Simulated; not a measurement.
# Cost against accuracy in the optics of Ba2HN

Settings are changed, step by step, from a base run on Ba2HN.

Calculated with an electronic-structure code; DFT, PBEsol, plane-wave PAW, default files, scalar-relativistic, independent-particle optical response without local fields.

This is a report of a sequence of runs, with most program output left out.

**1. Set-up**

It takes space group R-3m (No. 166, trigonal). The conventional cell has a = 4.026 Å, b = 4.026 Å, c = 20.493 Å, α = 90.00°, β = 90.00°, γ = 120.00°. Nearest to Ba lie 3 N at 2.77 Å and 3 H at 3.01 Å. Nearest to N lie 6 Ba at 2.77 Å. Nearest to H lie 6 Ba at 3.01 Å. Farther neighbours and most contacts between anions are not listed.

As a file:

```cif
data_structure
_symmetry_space_group_name_H-M 'R-3m:H'
_symmetry_Int_Tables_number 166
_cell_length_a 4.0260
_cell_length_b 4.0260
_cell_length_c 20.4930
_cell_angle_alpha 90.000
_cell_angle_beta 90.000
_cell_angle_gamma 120.000
_cell_volume 287.66
loop_
_atom_site_label
_atom_site_type_symbol
_atom_site_symmetry_multiplicity
_atom_site_Wyckoff_symbol
_atom_site_fract_x
_atom_site_fract_y
_atom_site_fract_z
_atom_site_occupancy
Ba1 Ba 6 c 0.00000 0.00000 0.75996 1
N1 N 3 b 0.66667 0.33333 0.83333 1
H1 H 3 a 0.00000 0.00000 0.00000 1
```

**2. Spectrum**

The spectrum is a sum over vertical transitions between filled and empty bands at the fixed density, so many empty bands are needed.

input.yaml reads:

```yaml
crystal:
  lattice:
    - [2.013, 1.1622060919, 6.831]
    - [-2.013, 1.1622060919, 6.831]
    - [0.0, -2.3244121838, 6.831]
  atoms:
    - { symbol: Ba, position: [0.75996, 0.75996, 0.75996] }
    - { symbol: Ba, position: [0.24004, 0.24004, 0.24004] }
    - { symbol: "N", position: [0.5, 0.5, 0.5] }
    - { symbol: H, position: [0.0, 0.0, 0.0] }
kpoints:
  mp_grid: { grid: [7, 7, 7] }
scf:
  occupations: { method: fixed }
hamiltonian:
  xc: pbesol
  pseudopotentials: { kind: paw }
output:
  optics:
    e_range: [0, 14]
    de: 0.05
    sigma: 0.1
    nscf_kmesh: { grid: [8, 8, 8] }
    bands: { spectra_wanted_up_to: 14 }
```

The run is started by

```console
> dft run input.yaml --threads 4 --pin off --max-ram 8192MiB --backend cpu --events-out ev --progress --plain --runs-dir out
```

It took 2.2 min on 4 threads of Intel Xeon at 2.50GHz (Skylake/Cascade Lake), shared host; peak memory 1.5 GiB.

Numbers from this step:

```
electronic dielectric constant ε∞, mean over x, y and z (by symmetry where fewer were run)                                                          : 7.565
absorption onset, first axis (α over 10⁴ cm⁻¹, or the direct gap if that lies higher)                                                               : 1.316 eV
main peak of Im epsilon, first axis                                                                                                                 : 3.042 eV
centre of weight of the strongest loss peak in the window                                                                                           : 10.37 eV
photocurrent from vertical transitions in a film 500 nm thick on a perfect mirror (two passes), AM1.5G, no front reflection, all carriers collected : 34.67 mA/cm²
least direct gap on the mesh                                                                                                                        : 1.316 eV
bands summed                                                                                                                                        : 56
spectra valid up to                                                                                                                                 : 20.91 eV
program's estimate of the k-sum error in Im epsilon                                                                                                 : 0.3 %
electrons in the f-sum                                                                                                                              : 23.37
```

The Im ε has structure finer than the step of the table below, so its rows give means over 0.5 eV, whole bins alone (the curve runs from 0 to 14 eV). Peaks (eV: height): E ∥ x or y 2.30: 7.91, 3.05: 7.97, 3.80: 6.51, 4.70: 7.52, 13.60: 3.26; E ∥ z 2.30: 14.8, 3.15: 8.29, 5.55: 5.79.

The Im ε by photon energy; means over each step:

```tsv
photon energy (eV)	E ∥ x or y	E ∥ z
0.5	0	0
1.0	0.0158	0.0224
1.5	1.53	0.941
2.0	4.70	5.02
2.5	7.24	10.9
3.0	7.19	7.06
3.5	5.87	5.08
4.0	5.09	2.71
4.5	5.85	2.91
5.0	5.85	3.75
5.5	4.76	5.29
6.0	3.96	5.33
6.5	3.10	5.00
7.0	3.24	5.10
7.5	3.24	4.36
8.0	2.63	2.46
8.5	1.83	1.25
9.0	1.54	1.22
9.5	2.04	1.55
10.0	1.32	0.962
10.5	0.750	0.397
11.0	0.533	0.394
11.5	0.694	0.472
12.0	0.908	0.603
12.5	0.587	0.648
13.0	0.995	0.762
13.5	3.05	1.95
```

**3. Scissors of 0.4 eV**

The gap is opened by hand; the transitions move up and the static response falls.

input.yaml: that of step 2 with these lines changed.

```diff
@@ -22,2 +22,3 @@
     sigma: 0.1
+    scissors: 0.4
     nscf_kmesh: { grid: [8, 8, 8] }
```

It took 2.1 min on 4 threads; peak memory 1.5 GiB; 8.2 min of CPU time.

Read-outs, printed or worked out from the files:

| Quantity | Value |
| --- | --- |
| electronic dielectric constant ε∞, mean over x, y and z (by symmetry where fewer were run) | 6.912 |
| absorption onset, first axis (α over 10⁴ cm⁻¹, or the direct gap if that lies higher) | 1.716 eV |
| main peak of Im epsilon, first axis | 3.442 eV |
| centre of weight of the strongest loss peak in the window | 10.79 eV |
| photocurrent from vertical transitions in a film 500 nm thick on a perfect mirror (two passes), AM1.5G, no front reflection, all carriers collected | 21.60 mA/cm² |
| least direct gap on the mesh | 1.716 eV |
| bands summed | 54 |
| spectra valid up to | 20.24 eV |
| program's estimate of the k-sum error in Im epsilon | 0.31 % |
| electrons in the f-sum | 23.16 |

The Im ε, E ∥ x or y has structure finer than the step of the table below, so its rows give means over 0.25 eV, whole bins alone (the curve runs from 0 to 14 eV). Peaks (eV: height): base run 2.300: 7.91, 3.050: 7.97, 3.800: 6.51, 4.700: 7.52, 13.600: 3.26; scissors of 0.4 eV 2.700: 7.91, 3.450: 7.97, 4.200: 6.51, 5.100: 7.52.

The runs together, line E ∥ x or y. The Im ε, E ∥ x or y by photon energy; means over each step:

```tsv
photon energy (eV)	base run	scissors of 0.4 eV
1.00	7.8e-4	0
1.25	0.285	0
1.50	1.50	0.0198
1.75	2.94	0.694
2.00	4.38	2.10
2.25	7.29	3.43
2.50	7.20	5.52
2.75	6.83	7.64
3.00	7.58	6.90
3.25	6.15	7.07
3.50	5.87	7.37
3.75	6.24	5.73
4.00	4.93	6.00
4.25	4.34	6.05
4.50	5.77	4.34
4.75	7.05	4.79
5.00	5.72	6.59
5.25	4.98	6.51
5.50	4.66	5.43
5.75	4.74	4.74
6.00	3.95	4.79
6.25	3.30	4.45
6.50	3.09	3.62
6.75	2.99	3.21
7.00	3.26	3.01
7.25	3.44	3.07
7.50	3.27	3.37
7.75	2.89	3.42
8.00	2.63	3.12
8.25	2.29	2.77
8.50	1.75	2.54
8.75	1.64	2.02
9.00	1.45	1.71
9.25	1.85	1.54
9.50	2.15	1.53
9.75	1.76	2.08
10.00	1.36	2.00
10.25	0.861	1.64
10.50	0.830	1.10
10.75	0.527	0.884
11.00	0.520	0.648
11.25	0.596	0.544
11.50	0.705	0.515
11.75	0.736	0.666
12.00	0.955	0.706
12.25	0.851	0.796
12.50	0.555	1.00
12.75	0.488	0.691
13.00	0.816	0.525
13.25	2.30	0.508
13.50	3.18	1.31
13.75	2.89	2.82
```

ε∞ goes from 7.56 to 6.91, the least direct gap goes from 1.32 to 1.72 eV, the onset goes from 1.32 to 1.72 eV and the main peak goes from 3.04 to 3.44 eV, at about the same cost.

**4. Scissors of 0.8 eV**

input.yaml: that of step 3 with these lines changed.

```diff
@@ -22,3 +22,3 @@
     sigma: 0.1
-    scissors: 0.4
+    scissors: 0.8
     nscf_kmesh: { grid: [8, 8, 8] }
```

Elapsed: 2.1 min, on 4 threads; peak memory 1.4 GiB.

This step gave:

| Item | Value |
| --- | --- |
| electronic dielectric constant ε∞, mean over x, y and z (by symmetry where fewer were run) | 6.402 |
| absorption onset, first axis (α over 10⁴ cm⁻¹, or the direct gap if that lies higher) | 2.116 eV |
| main peak of Im epsilon, first axis | 3.842 eV |
| centre of weight of the strongest loss peak in the window | 11.21 eV |
| photocurrent from vertical transitions in a film 500 nm thick on a perfect mirror (two passes), AM1.5G, no front reflection, all carriers collected | 12.01 mA/cm² |
| least direct gap on the mesh | 2.116 eV |
| bands summed | 49 |
| spectra valid up to | 17.38 eV |
| program's estimate of the k-sum error in Im epsilon | 0.33 % |
| electrons in the f-sum | 22.43 |

The Im ε, E ∥ x or y has structure finer than the step of the table below, so its rows give means over 0.5 eV, whole bins alone (the curve runs from 0 to 14 eV). Peaks (eV: height): base run 2.30: 7.91, 3.05: 7.97, 3.80: 6.51, 4.70: 7.52, 13.60: 3.26; scissors of 0.8 eV 3.10: 7.91, 3.85: 7.97, 4.60: 6.51, 5.50: 7.52.

The runs together, line E ∥ x or y. The Im ε, E ∥ x or y by photon energy; means over each step:

```tsv
photon energy (eV)	base run	scissors of 0.8 eV
0.5	0	0
1.0	0.0158	0
1.5	1.53	0
2.0	4.70	0.291
2.5	7.24	2.63
3.0	7.19	6.42
3.5	5.87	6.97
4.0	5.09	6.64
4.5	5.85	6.06
5.0	5.85	4.54
5.5	4.76	6.54
6.0	3.96	5.14
6.5	3.10	4.64
7.0	3.24	3.47
7.5	3.24	3.03
8.0	2.63	3.39
8.5	1.83	2.98
9.0	1.54	2.32
9.5	2.04	1.64
10.0	1.32	1.76
10.5	0.750	1.86
11.0	0.533	1.01
11.5	0.694	0.618
12.0	0.908	0.581
12.5	0.587	0.740
13.0	0.995	0.867
13.5	3.05	0.511
```

ε∞ goes from 7.56 to 6.40, the least direct gap goes from 1.32 to 2.12 eV, the onset goes from 1.32 to 2.12 eV and the main peak goes from 3.04 to 3.84 eV, at about the same cost.

**5. Scissors of 1.2 eV**

A scissors shift moves all empty bands up rigidly, as a cheap stand-in for the quasiparticle correction.

input.yaml: that of step 4 with these lines changed.

```diff
@@ -22,3 +22,3 @@
     sigma: 0.1
-    scissors: 0.8
+    scissors: 1.2
     nscf_kmesh: { grid: [8, 8, 8] }
```

It took 2.1 min on 4 threads; peak memory 1.5 GiB; 8.1 min of CPU time.

This step gave:

```
electronic dielectric constant ε∞, mean over x, y and z (by symmetry where fewer were run)                                                          : 5.987
absorption onset, first axis (α over 10⁴ cm⁻¹, or the direct gap if that lies higher)                                                               : 2.516 eV
main peak of Im epsilon, first axis                                                                                                                 : 4.242 eV
photocurrent from vertical transitions in a film 500 nm thick on a perfect mirror (two passes), AM1.5G, no front reflection, all carriers collected : 5.943 mA/cm²
least direct gap on the mesh                                                                                                                        : 2.516 eV
bands summed                                                                                                                                        : 57
spectra valid up to                                                                                                                                 : 22.48 eV
program's estimate of the k-sum error in Im epsilon                                                                                                 : 0.29 %
electrons in the f-sum                                                                                                                              : 23.48
```

The Im ε, E ∥ x or y has structure finer than the step of the table below, so its rows give means over 0.25 eV, whole bins alone (the curve runs from 0 to 14 eV). Peaks (eV: height): base run 2.300: 7.91, 3.050: 7.97, 3.800: 6.51, 4.700: 7.52, 13.600: 3.26; scissors of 1.2 eV 3.500: 7.91, 4.250: 7.97, 5.000: 6.51, 5.900: 7.52.

The runs together, line E ∥ x or y. Im ε, E ∥ x or y against photon energy; means over each step:

```tsv
photon energy (eV)	base run	scissors of 1.2 eV
1.00	7.8e-4	0
1.25	0.285	0
1.50	1.50	0
1.75	2.94	0
2.00	4.38	0
2.25	7.29	0.00466
2.50	7.20	0.469
2.75	6.83	1.80
3.00	7.58	3.19
3.25	6.15	4.89
3.50	5.87	7.56
3.75	6.24	7.03
4.00	4.93	6.92
4.25	4.34	7.56
4.50	5.77	5.87
4.75	7.05	5.94
5.00	5.72	6.21
5.25	4.98	4.58
5.50	4.66	4.54
5.75	4.74	6.18
6.00	3.95	6.83
6.25	3.30	5.57
6.50	3.09	4.85
6.75	2.99	4.72
7.00	3.26	4.61
7.25	3.44	3.78
7.50	3.27	3.25
7.75	2.89	3.04
8.00	2.63	3.02
8.25	2.29	3.32
8.50	1.75	3.44
8.75	1.64	3.19
9.00	1.45	2.83
9.25	1.85	2.58
9.50	2.15	2.16
9.75	1.76	1.72
10.00	1.36	1.59
10.25	0.861	1.47
10.50	0.830	1.97
10.75	0.527	2.09
11.00	0.520	1.70
11.25	0.596	1.23
11.50	0.705	0.861
11.75	0.736	0.743
12.00	0.955	0.536
12.25	0.851	0.511
12.50	0.555	0.634
12.75	0.488	0.704
13.00	0.816	0.760
13.25	2.30	0.993
13.50	3.18	0.769
13.75	2.89	0.538
```

ε∞ goes from 7.56 to 5.99, the least direct gap goes from 1.32 to 2.52 eV, the onset goes from 1.32 to 2.52 eV and the main peak goes from 3.04 to 4.24 eV, at about the same cost.

**6. Scissors of 1.6 eV**

input.yaml: that of step 5 with these lines changed.

```diff
@@ -22,3 +22,3 @@
     sigma: 0.1
-    scissors: 1.2
+    scissors: 1.6
     nscf_kmesh: { grid: [8, 8, 8] }
```

It took 2.3 min on 4 threads; peak memory 1.5 GiB; 8.7 min of CPU time.

Read-outs, printed or worked out from the files:

| Property | Result |
| --- | --- |
| electronic dielectric constant ε∞, mean over x, y and z (by symmetry where fewer were run) | 5.643 |
| absorption onset, first axis (α over 10⁴ cm⁻¹, or the direct gap if that lies higher) | 2.916 eV |
| main peak of Im epsilon, first axis | 4.642 eV |
| photocurrent from vertical transitions in a film 500 nm thick on a perfect mirror (two passes), AM1.5G, no front reflection, all carriers collected | 2.331 mA/cm² |
| least direct gap on the mesh | 2.916 eV |
| bands summed | 56 |
| spectra valid up to | 22.51 eV |
| program's estimate of the k-sum error in Im epsilon | 0.3 % |
| electrons in the f-sum | 23.37 |

The Im ε, E ∥ x or y has structure finer than the step of the table below, so its rows give means over 0.5 eV, whole bins alone (the curve runs from 0 to 14 eV). Peaks (eV: height): base run 2.30: 7.91, 3.05: 7.97, 3.80: 6.51, 4.70: 7.52, 13.60: 3.26; scissors of 1.6 eV 3.90: 7.91, 4.65: 7.97, 5.40: 6.51, 6.30: 7.52.

The runs together, line E ∥ x or y. The Im ε, E ∥ x or y by photon energy; means over each step:

```tsv
photon energy (eV)	base run	scissors of 1.6 eV
0.5	0	0
1.0	0.0158	0
1.5	1.53	0
2.0	4.70	0
2.5	7.24	6.9e-4
3.0	7.19	1.00
3.5	5.87	3.84
4.0	5.09	7.30
4.5	5.85	7.24
5.0	5.85	5.94
5.5	4.76	5.49
6.0	3.96	5.20
6.5	3.10	6.31
7.0	3.24	4.80
7.5	3.24	4.28
8.0	2.63	3.17
8.5	1.83	3.15
9.0	1.54	3.34
9.5	2.04	2.73
10.0	1.32	1.98
10.5	0.750	1.54
11.0	0.533	2.02
11.5	0.694	1.51
12.0	0.908	0.822
12.5	0.587	0.522
13.0	0.995	0.660
13.5	3.05	0.863
```

ε∞ goes from 7.56 to 5.64, the least direct gap goes from 1.32 to 2.92 eV, the onset goes from 1.32 to 2.92 eV and the main peak goes from 3.04 to 4.64 eV, at about the same cost.

**7. Scissors of 2 eV**

input.yaml: that of step 6 with these lines changed.

```diff
@@ -22,3 +22,3 @@
     sigma: 0.1
-    scissors: 1.6
+    scissors: 2.0
     nscf_kmesh: { grid: [8, 8, 8] }
```

It took 2.2 min on 4 threads; peak memory 1.5 GiB; 8.5 min of CPU time.

Read-outs, printed or worked out from the files:

- electronic dielectric constant ε∞, mean over x, y and z (by symmetry where fewer were run): 5.350
- absorption onset, first axis (α over 10⁴ cm⁻¹, or the direct gap if that lies higher): 3.316 eV
- main peak of Im epsilon, first axis: 5.042 eV
- photocurrent from vertical transitions in a film 500 nm thick on a perfect mirror (two passes), AM1.5G, no front reflection, all carriers collected: 0.7797 mA/cm²
- least direct gap on the mesh: 3.316 eV
- spectra valid up to: 22.91 eV

The Im ε, E ∥ x or y has structure finer than the step of the table below, so its rows give means over 0.5 eV, whole bins alone (the curve runs from 0 to 14 eV). Peaks (eV: height): base run 2.30: 7.91, 3.05: 7.97, 3.80: 6.51, 4.70: 7.52, 13.60: 3.26; scissors of 2 eV 4.30: 7.91, 5.05: 7.97, 5.80: 6.51, 6.70: 7.52.

The runs together, line E ∥ x or y. Table of Im ε, E ∥ x or y by photon energy; means over each step:

```tsv
photon energy (eV)	base run	scissors of 2 eV
0.5	0	0
1.0	0.0158	0
1.5	1.53	0
2.0	4.70	0
2.5	7.24	0
3.0	7.19	0.0158
3.5	5.87	1.53
4.0	5.09	4.70
4.5	5.85	7.24
5.0	5.85	7.19
5.5	4.76	5.87
6.0	3.96	5.09
6.5	3.10	5.85
7.0	3.24	5.85
7.5	3.24	4.76
8.0	2.63	3.96
8.5	1.83	3.10
9.0	1.54	3.24
9.5	2.04	3.24
10.0	1.32	2.63
10.5	0.750	1.83
11.0	0.533	1.54
11.5	0.694	2.04
12.0	0.908	1.32
12.5	0.587	0.750
13.0	0.995	0.533
13.5	3.05	0.694
```

ε∞ goes from 7.56 to 5.35, the least direct gap goes from 1.32 to 3.32 eV, the onset goes from 1.32 to 3.32 eV and the main peak goes from 3.04 to 5.04 eV, at about the same cost.

**8. Runs side by side**

Times are for 4 threads of Intel Xeon at 2.50GHz (Skylake/Cascade Lake), shared host. The series side by side:

```tsv
no.	run	absorption onset, first axis (α over 10⁴ cm⁻¹, or the direct gap if that lies higher) (eV)	electronic dielectric constant ε∞, mean over x, y and z (by symmetry where fewer were run)	main peak of Im epsilon, first axis (eV)	time	memory (GiB)
1	spectrum	1.316	7.565	3.042	2.2 min	1.5
2	scissors of 0.4 eV	1.716	6.912	3.442	2.1 min	1.5
3	scissors of 0.8 eV	2.116	6.402	3.842	2.1 min	1.4
4	scissors of 1.2 eV	2.516	5.987	4.242	2.1 min	1.5
5	scissors of 1.6 eV	2.916	5.643	4.642	2.3 min	1.5
6	scissors of 2 eV	3.316	5.350	5.042	2.2 min	1.5
```

**9. Outcome**

| Item | Value |
| --- | --- |
| electronic dielectric constant ε∞, mean over x, y and z (by symmetry where fewer were run) (independent particles) | 7.56 |
| absorption onset, first axis (α over 10⁴ cm⁻¹, or the direct gap if that lies higher) | 1.32 eV |
| main peak of Im epsilon, first axis | 3.04 eV |
| centre of weight of the strongest loss peak in the window, first axis | 10.4 eV |
| photocurrent from vertical transitions in a film 500 nm thick on a perfect mirror (two passes), AM1.5G, no front reflection, all carriers collected | 34.7 mA/cm² |

In words: ε∞ moves most in “scissors of 2 eV” (-29 %), “scissors of 1.6 eV” (-25 %) and “scissors of 1.2 eV” (-21 %). Absorption passes 10⁴ cm⁻¹ from the direct gap on, 1.32 eV, in the infrared, so it absorbs across the visible. Across the runs of step 8 the absorption onset, first axis (α over 10⁴ cm⁻¹, or the direct gap if that lies higher) runs from 1.32 eV (spectrum) to 3.32 eV (scissors of 2 eV). Excitons and phonon-assisted transitions are missing, and so are local fields; PBEsol gaps are as a rule too small, which pulls the onset down and ε∞ up. In the base run ε includes the program's bounded estimate of what the bands above those summed add. Spin-orbit coupling is left out although heavy atoms are present.

[Logs are printed without paths, hosts, clocks, repeated set-up lines and the standing remarks that a program may print on its own settings, such as how far it seeks lower states.]

[Hosts, paths, dates, database ids (printed as entryN), source tags and the programs' standing remarks are cut or masked in the printed files.]
